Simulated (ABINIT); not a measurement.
**LiF (P6_3mc): G0W0 in ABINIT against the bands in the self-energy**

Aim: move the bands in the self-energy of a G0W0 run on LiF (P6_3mc) over a wide range.

Program: ABINIT 10.8.3. Level of theory: LDA and many-body steps on it, plane waves. Results are calculated unless marked as measured.

### 1. The starting structure

The structure is hexagonal, space group P6_3mc (No. 186). Conventional cell: a = 3.061 Å, b = 3.061 Å, c = 4.807 Å, α = 90.00°, β = 90.00°, γ = 120.00°. Nearest to Li lie 4 F at 1.85 to 1.86 Å. Nearest to F lie 4 Li at 1.85 to 1.86 Å. Farther neighbours and most contacts between anions are not listed.

The cell and positions are those that the Materials Project relaxed with its own functionals (PBE, PBE+U or r2SCAN), kept fixed. This is not the form that LiF usually takes at ambient conditions.

### 2. Screening, 3×3×2 mesh, 73 bands, screening to 176.9 eV

This step: ABINIT 10.8.3; RPA screening on LDA, plane waves, norm-conserving pseudopotentials.

The RPA dielectric matrix is built and inverted for each q.

File run.abi:

```
acell 3*1.0 Angstrom
rprim 
  3.060939817494 -0.000000000024 0.000000000000
  -1.530469908727 2.650851641417 0.000000000000
  0.000000000000 0.000000000000 4.807324570000
ntypat 2
znucl 3 9
natom 4
typat 1 1 2 2
xred 
  0.333333333333 0.666666666667 0.381154260000
  0.666666666667 0.333333333333 0.881154260000
  0.333333333333 0.666666666667 0.993843740000
  0.666666666667 0.333333333333 0.493843740000
pp_dirpath "pseudos"
pseudos "Li.upf, F.upf"
ecut 36
ngkpt 3 3 2
nshiftk 1
shiftk 0 0 0
kptopt 1
chksymbreak 0
istwfk *1
occopt 1
irdwfk 1
optdriver 3
nband 73
ecuteps 6.5
inclvkb 2
awtr 1
symchi 1
indata_prefix "in"
outdata_prefix "out"
tmpdata_prefix "tmp"
```

On the command line:

```sh
OMP_NUM_THREADS=1 mpirun -n 4 abinit run.abi > log
```

Log:

```text
.Version 10.8.3 of ABINIT. v10.8.2 released Aug 2026.

 Symmetries : space group P6_3 m c (#186); Bravais hP (primitive hexag.)
[... echo of the input left out ...]
== DATASET  1 ==================================================================
-   mpi_nproc: 4, omp_nthreads: 1 (-1 if OMP is not activated)

--- !DatasetInfo
iteration_state: {dtset: 1, }
dimensions: {natom: 4, nkpt: 6, mband: 73, nsppol: 1, nspinor: 1, nspden: 1, mpw: 2730, }
cutoff_energies: {ecut:  36.0, pawecutdg:  -1.0, }
electrons: {nelect:   2.00000000E+01, charge:   0.00000000E+00, occopt:   1.00000000E+00, tsmear:   1.00000000E-02, }

 SCREENING: Calculation of the susceptibility and dielectric matrices

 Based on a program developped by R.W. Godby, V. Olevano, G. Onida, and L. Reining.
 Incorporated in ABINIT by V. Olevano, G.-M. Rignanese, and M. Torrent.
.Using double precision arithmetic ; gwpc =  8

[... cell and pseudopotentials left out ...]
--------------------------------------------------------------------------------

 ==== K-mesh for the wavefunctions ====
 Number of points in the irreducible wedge :     6
[... list of points left out ...]
 Together with 12 symmetry operations and time-reversal symmetry
 yields    18 points in the full Brillouin Zone.

 ==== Q-mesh for the screening function ====
 Number of points in the irreducible wedge :     6
[... list of points left out ...]
 Together with 12 symmetry operations and time-reversal symmetry
 yields    18 points in the full Brillouin Zone.

 setmesh: FFT mesh size selected  =    20x   20x   36
          total number of points  =        14400

 vcoul_init : cutoff-mode = AUXILIARY_FUNCTION
 q-points for optical limit:   1
     1)      0.000010    0.000020    0.000030

- screening: taking advantage of time-reversal symmetry
- Maximum band index for partially occupied states nbvw = 10
- Remaining bands to be divided among processors   nbcw = 63
- Number of bands treated by each node ~15

 Number of electrons calculated from density =   20.0000; Expected =   20.0000
 average of density, n =  0.075978
 r_s =    1.4647
 omega_plasma =   26.5889 [eV]

 calculating chi0 at frequencies [eV] :
  1    0.000000E+00    0.000000E+00
  2    0.000000E+00    2.658891E+01

--------------------------------------------------------------------------------
  q-point number  1        q = ( 0.000000, 0.000000, 0.000000) [r.l.u.]
--------------------------------------------------------------------------------
[... chi0 elements left out ...]
 For q-point:  0.000010 0.000020 0.000030
  dielectric constant =   1.8583
  dielectric constant without local fields =   1.9649

  Average fulfillment of the sum rule on Im[epsilon] for q-point    1 :     56.48  [%]
[... wings left out ...]
  q-point number  2        q = ( 0.333333, 0.000000, 0.000000) [r.l.u.]
--------------------------------------------------------------------------------
[... chi0 elements left out ...]
  Average fulfillment of the sum rule on Im[epsilon] for q-point    2 :     62.94  [%]

 [... 4 further q-points ...]
```

Run time: 4.7 s. Hardware: 4 MPI ranks of Arm Neoverse V2, shared host; peak memory 0.47 GiB.

Numbers from this step:

- ε∞ with local fields, on this mesh, along the program's q direction: 1.858
- the same without local fields: 1.965
- plasma frequency: 26.59 eV
- plane waves in the screening matrix: 221

Local fields lower ε∞ by 5 %. On a Γ-centred mesh this coarse the value itself is usually too large, while a short band sum pulls it down.

### 3. 18 bands

This step: G0W0 on LDA, plane waves, norm-conserving pseudopotentials.

run.abi: that of step 2 with these lines changed.

```diff
@@ -25,8 +25,15 @@
 irdwfk 1
-optdriver 3
-nband 73
+optdriver 4
+nband 18
+gwcalctyp 0
+ecutsigx 36
+symsigma 1
+nkptgw 1
+kptgw 
+  0.0000000000 0.0000000000 0.0000000000
+bdgw 
+  8 12
 ecuteps 6.5
-inclvkb 2
-awtr 1
-symchi 1
+irdscr 1
+ppmodel 1
 indata_prefix "in"
```

Log:

```text
.Version 10.8.3 of ABINIT. v10.8.2 released Aug 2026.

 Symmetries : space group P6_3 m c (#186); Bravais hP (primitive hexag.)
[... echo of the input left out ...]
== DATASET  1 ==================================================================
-   mpi_nproc: 4, omp_nthreads: 1 (-1 if OMP is not activated)

--- !DatasetInfo
iteration_state: {dtset: 1, }
dimensions: {natom: 4, nkpt: 6, mband: 18, nsppol: 1, nspinor: 1, nspden: 1, mpw: 2730, }
cutoff_energies: {ecut:  36.0, pawecutdg:  -1.0, }
electrons: {nelect:   2.00000000E+01, charge:   0.00000000E+00, occopt:   1.00000000E+00, tsmear:   1.00000000E-02, }

 SIGMA: Calculation of the GW corrections

 Based on a program developped by R.W. Godby, V. Olevano, G. Onida, and L. Reining.
 Incorporated in ABINIT by V. Olevano, G.-M. Rignanese, and M. Torrent.
.Using double precision arithmetic ; gwpc =  8

[... cell and pseudopotentials left out ...]
--------------------------------------------------------------------------------

 ==== K-mesh for the wavefunctions ====
 Number of points in the irreducible wedge :     6
[... list of points left out ...]
 Together with 12 symmetry operations and time-reversal symmetry
 yields    18 points in the full Brillouin Zone.

 ==== Q-mesh for screening function ====
 Number of points in the irreducible wedge :     6
[... list of points left out ...]
 Together with 12 symmetry operations and time-reversal symmetry
 yields    18 points in the full Brillouin Zone.

 vcoul_init : cutoff-mode = AUXILIARY_FUNCTION
 q-points for optical limit:   1
     1)      0.000010    0.000020    0.000030
 setmesh: FFT mesh size selected  =    27x   27x   50
          total number of points  =        36450

 Number of electrons calculated from density =   20.0000; Expected =   20.0000
 average of density, n =  0.075978
 r_s =    1.4647
 omega_plasma =   26.5889 [eV]

 === KS Band Gaps ===
  >>>> For spin  1
   Minimum direct gap =   7.6288 [eV], located at k-point      :   0.0000  0.0000  0.0000
   Fundamental gap    =   7.6288 [eV], Top of valence bands at :   0.0000  0.0000  0.0000
                                       Bottom of conduction at :   0.0000  0.0000  0.0000
 SIGMA fundamental parameters:
 PLASMON POLE MODEL  1
 number of plane-waves for SigmaX                 2719
 number of plane-waves for SigmaC and W            221
 number of plane-waves for wavefunctions          2719
 number of bands                                    18
 number of independent spin polarizations            1
 number of spinorial components                      1
 number of k-points in IBZ                           6
 number of q-points in IBZ                           6
 number of symmetry operations                      12
 number of k-points in BZ                           18
 number of q-points in BZ                           18
 number of frequencies for dSigma/dE                 9
 frequency step for dSigma/dE [eV]                0.25
 number of omega for Sigma on real axis              0
 max omega for Sigma on real axis  [eV]           0.00
 zcut for avoiding poles [eV]                     0.10

 EPSILON^-1 parameters (SCR file):
 dimension of the eps^-1 matrix on file            221
 dimension of the eps^-1 matrix used               221
 number of plane-waves for wavefunctions          2719
 number of bands                                    73
 number of q-points in IBZ                           6
 number of frequencies                               2
 number of real frequencies                          1
 number of imag frequencies                          1

 matrix elements of self-energy operator (all in [eV])

 Perturbative Calculation

--- !SelfEnergy_ee
iteration_state: {dtset: 1, }
kpoint     : [   0.000,    0.000,    0.000, ]
spin       : 1
KS_gap     :    7.629
QP_gap     :   11.974
Delta_QP_KS:    4.345
data: !SigmaeeData |
     Band     E0 <VxcDFT>   SigX SigC(E0)      Z dSigC/dE  Sig(E)    E-E0       E
        8  -2.904 -22.386 -30.091   5.457   0.832  -0.202 -24.256  -1.870  -4.774
        9  -2.904 -22.386 -30.091   5.457   0.832  -0.202 -24.256  -1.870  -4.774
       10  -2.751 -22.530 -30.170   5.452   0.832  -0.203 -24.349  -1.819  -4.571
       11   4.878  -9.847  -4.920  -2.136   0.905  -0.105  -7.322   2.525   7.403
       12   9.090 -12.247  -6.707  -1.794   0.894  -0.118  -8.897   3.349  12.439

== END DATASET(S) ==============================================================
================================================================================

 -outvars: echo values of variables after computation  --------
           etotal      0.0000000000E+00
            nband          18
             nkpt           6
          spgroup         186
 [... the other variables as echoed above ...]

 Calculation completed.
```

The job ended after 2 s (4 MPI ranks; peak memory 0.11 GiB; 7.7 s of CPU time).

This step gave:

```yaml
g0w0_gap_on_the_points_computed: 11.97 eV
starting_gap_on_the_mesh: 7.629 eV
k_of_the_valence_top: 0, 0, 0
k_of_the_conduction_bottom: 0, 0, 0
z_at_the_valence_top: 0.832
z_at_the_conduction_bottom: 0.905
least_direct_g0w0_gap_on_the_computed_points: 11.97 eV
```

### 4. 26 bands

The self-energy is evaluated for the states that the input lists, and the levels follow from it, in one-shot runs by the linearised quasiparticle equation.

run.abi: that of step 3 with these lines changed.

```diff
@@ -26,3 +26,3 @@
 optdriver 4
-nband 18
+nband 26
 gwcalctyp 0
```

Log:

```text
.Version 10.8.3 of ABINIT. v10.8.2 released Aug 2026.

 Symmetries : space group P6_3 m c (#186); Bravais hP (primitive hexag.)
[... echo of the input left out ...]
== DATASET  1 ==================================================================
-   mpi_nproc: 4, omp_nthreads: 1 (-1 if OMP is not activated)

--- !DatasetInfo
iteration_state: {dtset: 1, }
dimensions: {natom: 4, nkpt: 6, mband: 26, nsppol: 1, nspinor: 1, nspden: 1, mpw: 2730, }
cutoff_energies: {ecut:  36.0, pawecutdg:  -1.0, }
electrons: {nelect:   2.00000000E+01, charge:   0.00000000E+00, occopt:   1.00000000E+00, tsmear:   1.00000000E-02, }

 SIGMA: Calculation of the GW corrections

 Based on a program developped by R.W. Godby, V. Olevano, G. Onida, and L. Reining.
 Incorporated in ABINIT by V. Olevano, G.-M. Rignanese, and M. Torrent.
.Using double precision arithmetic ; gwpc =  8

[... cell and pseudopotentials left out ...]
--------------------------------------------------------------------------------

 ==== K-mesh for the wavefunctions ====
 Number of points in the irreducible wedge :     6
[... list of points left out ...]
 Together with 12 symmetry operations and time-reversal symmetry
 yields    18 points in the full Brillouin Zone.

 ==== Q-mesh for screening function ====
 Number of points in the irreducible wedge :     6
[... list of points left out ...]
 Together with 12 symmetry operations and time-reversal symmetry
 yields    18 points in the full Brillouin Zone.

 vcoul_init : cutoff-mode = AUXILIARY_FUNCTION
 q-points for optical limit:   1
     1)      0.000010    0.000020    0.000030
 setmesh: FFT mesh size selected  =    27x   27x   50
          total number of points  =        36450

 Number of electrons calculated from density =   20.0000; Expected =   20.0000
[...]
number of q-points in IBZ                           6
 number of symmetry operations                      12
 number of k-points in BZ                           18
 number of q-points in BZ                           18
 number of frequencies for dSigma/dE                 9
 frequency step for dSigma/dE [eV]                0.25
 number of omega for Sigma on real axis              0
 max omega for Sigma on real axis  [eV]           0.00
 zcut for avoiding poles [eV]                     0.10

 EPSILON^-1 parameters (SCR file):
 dimension of the eps^-1 matrix on file            221
 dimension of the eps^-1 matrix used               221
 number of plane-waves for wavefunctions          2719
 number of bands                                    73
 number of q-points in IBZ                           6
 number of frequencies                               2
 number of real frequencies                          1
 number of imag frequencies                          1

 matrix elements of self-energy operator (all in [eV])

 Perturbative Calculation

--- !SelfEnergy_ee
iteration_state: {dtset: 1, }
kpoint     : [   0.000,    0.000,    0.000, ]
spin       : 1
KS_gap     :    7.629
QP_gap     :   11.942
Delta_QP_KS:    4.313
data: !SigmaeeData |
     Band     E0 <VxcDFT>   SigX SigC(E0)      Z dSigC/dE  Sig(E)    E-E0       E
        8  -2.904 -22.386 -30.091   5.236   0.829  -0.206 -24.434  -2.048  -4.952
        9  -2.904 -22.386 -30.091   5.236   0.829  -0.206 -24.434  -2.048  -4.952
       10  -2.751 -22.530 -30.170   5.234   0.829  -0.206 -24.525  -1.995  -4.746
       11   4.878  -9.847  -4.920  -2.356   0.901  -0.109  -7.530   2.318   7.195
       12   9.090 -12.247  -6.707  -2.130   0.888  -0.126  -9.218   3.029  12.119

== END DATASET(S) ==============================================================
================================================================================

 -outvars: echo values of variables after computation  --------
           etotal      0.0000000000E+00
            nband          26
             nkpt           6
          spgroup         186
 [... the other variables as echoed above ...]

 Calculation completed.
```

The job ended after 2.1 s (4 MPI ranks; peak memory 0.11 GiB).

Numbers from this step:

```yaml
g0w0_gap_on_the_points_computed: 11.94 eV
starting_gap_on_the_mesh: 7.629 eV
k_of_the_valence_top: 0, 0, 0
k_of_the_conduction_bottom: 0, 0, 0
z_at_the_valence_top: 0.829
z_at_the_conduction_bottom: 0.901
least_direct_g0w0_gap_on_the_computed_points: 11.94 eV
```

The gap on the mesh goes from 7.63 eV to 11.94 eV, a correction of +4.31 eV.

### 5. 47 bands

run.abi: that of step 4 with these lines changed.

```diff
@@ -26,3 +26,3 @@
 optdriver 4
-nband 26
+nband 47
 gwcalctyp 0
```

Log:

```text
.Version 10.8.3 of ABINIT. v10.8.2 released Aug 2026.

 Symmetries : space group P6_3 m c (#186); Bravais hP (primitive hexag.)
[... echo of the input left out ...]
== DATASET  1 ==================================================================
-   mpi_nproc: 4, omp_nthreads: 1 (-1 if OMP is not activated)

--- !DatasetInfo
iteration_state: {dtset: 1, }
dimensions: {natom: 4, nkpt: 6, mband: 47, nsppol: 1, nspinor: 1, nspden: 1, mpw: 2730, }
cutoff_energies: {ecut:  36.0, pawecutdg:  -1.0, }
[...]
10  -2.751 -22.530 -30.170   4.881   0.826  -0.210 -24.809  -2.280  -5.031
       11   4.878  -9.847  -4.920  -2.530   0.899  -0.112  -7.692   2.156   7.033
       12   9.090 -12.247  -6.707  -2.388   0.885  -0.130  -9.457   2.790  11.880

== END DATASET(S) ==============================================================
================================================================================

 -outvars: echo values of variables after computation  --------
           etotal      0.0000000000E+00
            nband          47
             nkpt           6
          spgroup         186
 [... the other variables as echoed above ...]

 Calculation completed.
```

The job ended after 2.4 s (4 MPI ranks; peak memory 0.11 GiB).

Numbers from this step:

* G0W0 gap on the points computed: 12.06 eV
* starting gap on the mesh: 7.629 eV
* k of the valence top: 0, 0, 0
* k of the conduction bottom: 0, 0, 0
* least direct G0W0 gap on the computed points: 12.06 eV

Against the run before, the gap moves by +0.123 eV.

### 6. 73 bands

run.abi: that of step 5 with these lines changed.

```diff
@@ -26,3 +26,3 @@
 optdriver 4
-nband 47
+nband 73
 gwcalctyp 0
```

Log:

```text
.Version 10.8.3 of ABINIT. v10.8.2 released Aug 2026.

 Symmetries : space group P6_3 m c (#186); Bravais hP (primitive hexag.)
[... echo of the input left out ...]
== DATASET  1 ==================================================================
-   mpi_nproc: 4, omp_nthreads: 1 (-1 if OMP is not activated)

--- !DatasetInfo
iteration_state: {dtset: 1, }
dimensions: {natom: 4, nkpt: 6, mband: 73, nsppol: 1, nspinor: 1, nspden: 1, mpw: 2730, }
cutoff_energies: {ecut:  36.0, pawecutdg:  -1.0, }
[...]
10  -2.751 -22.530 -30.170   4.664   0.825  -0.212 -24.985  -2.456  -5.207
       11   4.878  -9.847  -4.920  -2.601   0.899  -0.113  -7.757   2.091   6.969
       12   9.090 -12.247  -6.707  -2.520   0.884  -0.131  -9.577   2.670  11.760

== END DATASET(S) ==============================================================
================================================================================

 -outvars: echo values of variables after computation  --------
           etotal      0.0000000000E+00
            nband          73
             nkpt           6
          spgroup         186
 [... the other variables as echoed above ...]

 Calculation completed.
```

Run time: 2.9 s. Hardware: 4 MPI ranks; peak memory 0.12 GiB; 11 s of CPU time.

This step gave:

| Item | Value |
| --- | --- |
| G0W0 gap on the points computed | 12.18 eV |
| starting gap on the mesh | 7.629 eV |
| k of the valence top | 0, 0, 0 |
| k of the conduction bottom | 0, 0, 0 |
| least direct G0W0 gap on the computed points | 12.18 eV |

Against the run before, the gap moves by +0.112 eV.

### 7. Side by side

Times are wall times on 4 MPI ranks of Arm Neoverse V2, shared host, good to a factor of about two. A run's time includes the screening step that it read.

```
     run   mesh  bands  screening cutoff (eV)  DFT gap (eV)  gap on the mesh (eV)  direct (eV)  ε∞ used   time
18 bands  3×3×2     18                  176.9         7.629                11.974       11.974     1.86  6.7 s
26 bands  3×3×2     26                  176.9         7.629                11.941       11.941     1.86  6.8 s
47 bands  3×3×2     47                  176.9         7.629                12.064       12.064     1.86  7.1 s
73 bands  3×3×2     73                  176.9         7.629                12.176       12.176     1.86  7.6 s
```

### 8. Results

```json
{
 "18 bands": "11.974 eV",
 "26 bands": "11.941 eV",
 "47 bands": "12.064 eV",
 "73 bands": "12.176 eV",
 "known limits": "not at the basis limit; coarse k mesh"
}
```

In words: The setting moved: bands in the self-energy. From 18 bands to 73 bands the gap moves by +0.20 eV, not steadily: it passes through 11.94 eV. The last step still moves it by +0.112 eV. Bands and screening cutoff are coupled, so a series along one setting does not show full convergence. Bands and cutoff are finite, so the gap is not at the basis limit. The miss can reach some tenths of an eV and take either sign; the mesh is an error of its own. In the G0W0 runs levels were corrected at 1 k point alone, so a gap called «on the mesh» is the least over those, and an edge elsewhere would be missed. The 3×3×2 mesh is coarse for this cell, which bears on the long-range parts of exchange and screening.

[Paths, hosts, dates, memory and timing lines, banners, echoed tables and standing remarks are left out of the program output.]

[Logs are printed without paths, hosts, clocks, repeated set-up lines and the standing remarks that a program may print on its own settings, such as how far it seeks lower states.]

[Runs of the session that timed out or met a known fault of the program may be left out.]

[Hosts, paths, dates, database ids (printed as entryN), source tags and the programs' standing remarks are cut or masked in the printed files.]

[G0W0 gaps are taken among the corrected bands and points alone; a level outside them can change the order at an edge.]

[Where the unnamed code stands beside ABINIT at settings called matched, ABINIT's density can come from a denser mesh and the files from another edition; pairs whose starting gaps differed by over 0.03 eV were left out, so agreement reads better than it is.]
